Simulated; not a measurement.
# AlH3 (R-3c): the host for defect calculations, part 2 of 2

Aim: the runs on the perfect crystal AlH3 (R-3c) that a defect calculation needs first.

Plane-wave PAW DFT, r2SCAN; relaxation of the host's cell and atoms (the session's first sound run).

So far: Starting point; Host cell relaxation.

## Step 3: Dielectric tensors of the host

The response to a uniform electric field gives the electronic dielectric tensor.

This step: plane-wave PAW DFPT, PBEsol; dielectric tensors, Born charges and zone-centre modes of the host.

Contents of eps/input.yaml:

```yaml
crystal:
  lattice:
    - [2.2164136741, 1.2796470481, 3.9204306345]
    - [-2.2164136741, 1.2796470481, 3.9204306345]
    - [0.0, -2.5592940461, 3.9204306509]
  atoms:
    - { symbol: Al, position: [0.5, 0.5, 0.5] }
    - { symbol: Al, position: [0.0, 0.0, 0.0] }
    - { symbol: H, position: [0.3773282172, 0.75, 0.1226717828] }
    - { symbol: H, position: [0.75, 0.1226717828, 0.3773282172] }
    - { symbol: H, position: [0.8773282172, 0.6226717828, 0.25] }
    - { symbol: H, position: [0.25, 0.8773282172, 0.6226717828] }
    - { symbol: H, position: [0.6226717828, 0.25, 0.8773282172] }
    - { symbol: H, position: [0.1226717828, 0.3773282172, 0.75] }
basis:
  ecutwfc: 420
hamiltonian:
  xc: pbesol
kpoints:
  mp_grid: { grid: [7, 7, 7] }
scf:
  occupations: { method: fixed }
  max_iter: 100
phonons:
  method: dfpt
  dielectric: true
  rigid_motions: translations
```

Launch:

```console
$ dft run input.yaml --threads 2 --pin off --max-ram 3768MiB --backend cpu --events-out ev --progress --plain --runs-dir out
```

Numbers of over 12 decimals in the logs are rounded to 6 here.

The program printed:

```text
[...]
Crystal: 8 atoms, lattice volume = 66.715 Å³
Basis set: ecut = 420 eV, 1309 PW (Γ), exchange–correlation on 64×64×64 points (8 copies of the dense FFT grid, shifted against one another)
Bands: 14, of which v1, the nominal top of the filled ones, is band 6 counted from 1 (5 counted from 0)
Symmetry: 12 space group operations
k-points: 172 of 343 (irreducible under 1 space group operation, time reversal used)
[...]
SCF iter   1: F=—  HF=-1142.976592 eV  |F-HF|=—  |Δ(HF+E_count)|=         —  Δρ=7.94e-3  dr2=2.71e-2  ethr=1.77e-3  ⟨swp⟩=4.8  Hψ=12578  notcnv=0  defer=892
[...]
SCF iter   6: F=-1142.968732 eV  HF=-1142.968732 eV  |F-HF|=1.84e-11  |Δ(HF+E_count)|=   2.27e-9  Δρ=1.71e-7  dr2=1.27e-11  ethr=1.00e-12  ⟨swp⟩=11.2  Hψ=16823  notcnv=0
SCF 1 converged in 6 iterations: F = -1142.968732 eV  dr2 = 1.27e-11
[...]
NSCF: frozen V_eff on 13 k-points
DFPT response loops at Γ: preconditioner auto → none (the input reference at scf.mixing.eps_inf says where Resta's filter doesn't serve); β = 0.50; Broyden in place of MSR1
── the response to a field inside a basis, on 8×8×8 k-points: an SCF that follows is theirs, and a resumed run solves both again ──
Bands: 7, of which v1, the nominal top of the filled ones, is band 6 counted from 1 (5 counted from 0)
k-points: 60 of 512
[...]
Eigensolver: Dense (60 Hₖ)
SCF iter   1: F=—  HF=-1142.969065 eV  |F-HF|=—  |Δ(HF+E_count)|=         —  Δρ=2.79e-4  dr2=9.18e-6  ethr=1.00e-1
[...]
SCF iter   3: F=-1142.969076 eV  HF=-1142.969076 eV  |F-HF|=9.19e-9  |Δ(HF+E_count)|=   3.15e-6  Δρ=6.41e-6  dr2=8.56e-9  ethr=1.77e-8
SCF 1 converged in 3 iterations: F = -1142.969076 eV  dr2 = 8.56e-9
[...]
SCF converged after 6 iterations
Free energy (F): -1142.968732 eV
[...]
Internal energy: -1142.968732 eV  (E = F + TS)
E sigma→0 (E₀):  -1142.968732 eV
Fermi energy:    1.199597 eV
[...]
--- Band table (eV; the first three rows and the last of 172) ---
[...]
[... further k-points left out ...]
--- Phonons (Γ-DFPT): 4 representative perturbations + reference, on 172 of 343 k-points (Σ response iterations 12) ---
  k mesh reduced under 1 symmetry operation, with k and −k counted as one. Each operation leaves every solved perturbation unchanged. A smaller set is not considered because the run solves the response to a homogeneous field
  ASR residual: 6.337e-5 → 0.000e0 eV/Å²; symmetrization residual: 1.287e-4 eV/Å²
  ASR residual per site (eV/Å²): 4.87e-5 4.87e-5 6.34e-5 6.34e-5 6.34e-5 6.34e-5 6.34e-5 6.34e-5
  Γ frequencies (cm⁻¹): 0.00 0.00 0.00 297.81 297.81 358.22 420.76 420.76 507.70 572.60 572.60 706.94 825.22 845.28 845.28 905.31 994.18 994.18 1608.48 1608.48 1776.71 1804.02 1804.02 2039.34
  ε∞ (high-frequency dielectric tensor):
        4.619601     0.000000     0.000000
        0.000000     4.619601     0.000000
       -0.000000     0.000000     4.824861
  ε⁰ (static dielectric tensor: ions relaxed, cell fixed):
       11.287285     0.000000     0.000000
        0.000000    11.287285     0.000000
        0.000000     0.000000    13.672532
  ε⁰ − ε∞ (ionic part):
        6.667685     0.000000     0.000000
        0.000000     6.667685     0.000000
        0.000000     0.000000     8.847670
  softest optical mode at Γ: 297.81 cm⁻¹; the repairs (sum rule, projections) moved no ω² at Γ by more than (29.21 cm⁻¹)²
  Born effective charges Z* (e; rows j = field, columns β = displacement):
    site 0:
         2.60093   -0.48499    0.00000
         0.48499    2.60093    0.00000
        -0.00000    0.00000    2.78649
    site 1:
         2.60093    0.48499   -0.00000
        -0.48499    2.60093    0.00000
         0.00000    0.00000    2.78649
    site 2:
        -0.98611    0.20634   -0.34956
         0.20634   -0.74784    0.20182
        -0.34326    0.19818   -0.92883
    site 3:
        -0.98611   -0.20634    0.34956
        -0.20634   -0.74784    0.20182
         0.34326    0.19818   -0.92883
    site 4:
        -0.62871    0.00000    0.00000
        -0.00000   -1.10524   -0.40363
        -0.00000   -0.39636   -0.92883
    site 5:
        -0.98611   -0.20634    0.34956
        -0.20634   -0.74784    0.20182
         0.34326    0.19818   -0.92883
    site 6:
        -0.98611    0.20634   -0.34956
         0.20634   -0.74784    0.20182
        -0.34326    0.19818   -0.92883
    site 7:
        -0.62871    0.00000    0.00000
        -0.00000   -1.10524   -0.40363
        -0.00000   -0.39636   -0.92883
  Z* charge neutrality: 1.396e-3 e pre-enforcement
  solved inside a basis spanned on kpoints, on 8×8×8 k-points, its susceptibility summed on 12×12×12: ε∞ is read to err by 1.4e-2, Z* by 1.0e-2 e (field_mesh: kpoints solves on kpoints); Z* is corrected for what the basis lacks
  optical modes at Γ without the LO–TO term, one row a degenerate level:
      ω (cm⁻¹)  modes    IR ((D/Å)²/amu)
        297.81      2            14.0943
        358.22      1             0.0000
        420.76      2             0.0000
        507.70      1            64.0451
        572.60      2            34.6519
        706.94      1             0.0000
        825.22      1             0.0000
        845.28      2            77.8589
        905.31      1             0.0000
        994.18      2             0.0000
       1608.48      2             0.0000
       1776.71      1            89.2821
       1804.02      2           141.7427
       2039.34      1             0.0000
  optical modes at Γ + LO–TO along q̂ = [1.0000, 0.0000, 0.0000]:
      ω (cm⁻¹)  modes    IR ((D/Å)²/amu)
        297.81      1             7.0472
        333.62      1             1.4642
        358.22      1             0.0000
        420.76      2             0.0000
        507.70      1            64.0451
        572.60      1            17.3260
        626.69      1             4.5611
        706.94      1             0.0000
        825.22      1             0.0000
        845.28      1            38.9295
        905.31      1             0.0000
        994.18      2             0.0000
        994.55      1            36.1055
       1608.48      2             0.0000
       1776.71      1            89.2821
       1804.02      1            70.8713
       1954.71      1            92.0432
       2039.34      1             0.0000
  optical modes at Γ + LO–TO along q̂ = [0.0000, 1.0000, 0.0000]:
      ω (cm⁻¹)  modes    IR ((D/Å)²/amu)
        297.81      1             7.0472
        333.62      1             1.4642
        358.22      1             0.0000
        420.76      2             0.0000
        507.70      1            64.0451
        572.60      1            17.3260
        626.69      1             4.5611
        706.94      1             0.0000
        825.22      1             0.0000
        845.28      1            38.9295
        905.31      1             0.0000
        994.18      2             0.0000
        994.55      1            36.1055
       1608.48      2             0.0000
       1776.71      1            89.2821
       1804.02      1            70.8713
       1954.71      1            92.0432
       2039.34      1             0.0000
  optical modes at Γ + LO–TO along q̂ = [0.0000, 0.0000, 1.0000]:
      ω (cm⁻¹)  modes    IR ((D/Å)²/amu)
        297.81      2            14.0943
        358.22      1             0.0000
        420.76      2             0.0000
        572.60      2            34.6519
        706.94      1             0.0000
        776.09      1            41.1787
        825.22      1             0.0000
        845.28      2            77.8589
        905.31      1             0.0000
        994.18      2             0.0000
       1608.48      2             0.0000
       1804.02      2           141.7427
       1956.55      1           112.1485
       2039.34      1             0.0000
```

Wall time 79 s (2 threads of Intel Xeon Platinum 8259CL at 2.50GHz (Skylake/Cascade Lake), shared host); peak memory 0.87 GiB; 2.4 min of CPU time.

The column dr2 measures how far the density is from self-consistency, as an energy; F and HF (Harris–Foulkes) agree once it is small.

Electronic dielectric tensor:

```
4.62 0.00 0.00
0.00 4.62 0.00
0.00 0.00 4.82
```

Static dielectric tensor:

```
11.29  0.00  0.00
 0.00 11.29  0.00
 0.00  0.00 13.67
```

The principal values of the electronic dielectric tensor are 4.62, 4.62 and 4.82. The principal values of the static dielectric tensor are 11.29, 11.29 and 13.67.

## Step 4: What came out

| Item | Value |
| --- | --- |
| primitive cell vectors, lengths | 4.682, 4.682, 4.682 Å |
| electronic dielectric constant | principal values (4.62, 4.62, 4.82) |
| static dielectric constant | principal values (11.29, 11.29, 13.67) |
| gap on the k-mesh of the response run (PBEsol) | 2.20 eV |

In words: From the first step to the last the energy fell by 0.002 eV, across changes of basis, and the largest move was 0.023 Å (H7 and 5 other atoms alike). The k-mesh can miss the band edges, so this gap is an upper bound at this level. All at zero temperature.

[Logs are printed without paths, hosts, clocks, repeated set-up lines and the standing remarks that a program may print on its own settings, such as how far it seeks lower states.]

[Hosts, paths, dates, database ids (printed as entryN), source tags and the programs' standing remarks are cut or masked in the printed files.]

[Runs of the host that timed out are not shown.]

[For some hosts the program warned that the k-mesh of the response run may be too coarse for force constants and the static dielectric constant; such warnings are not always shown.]
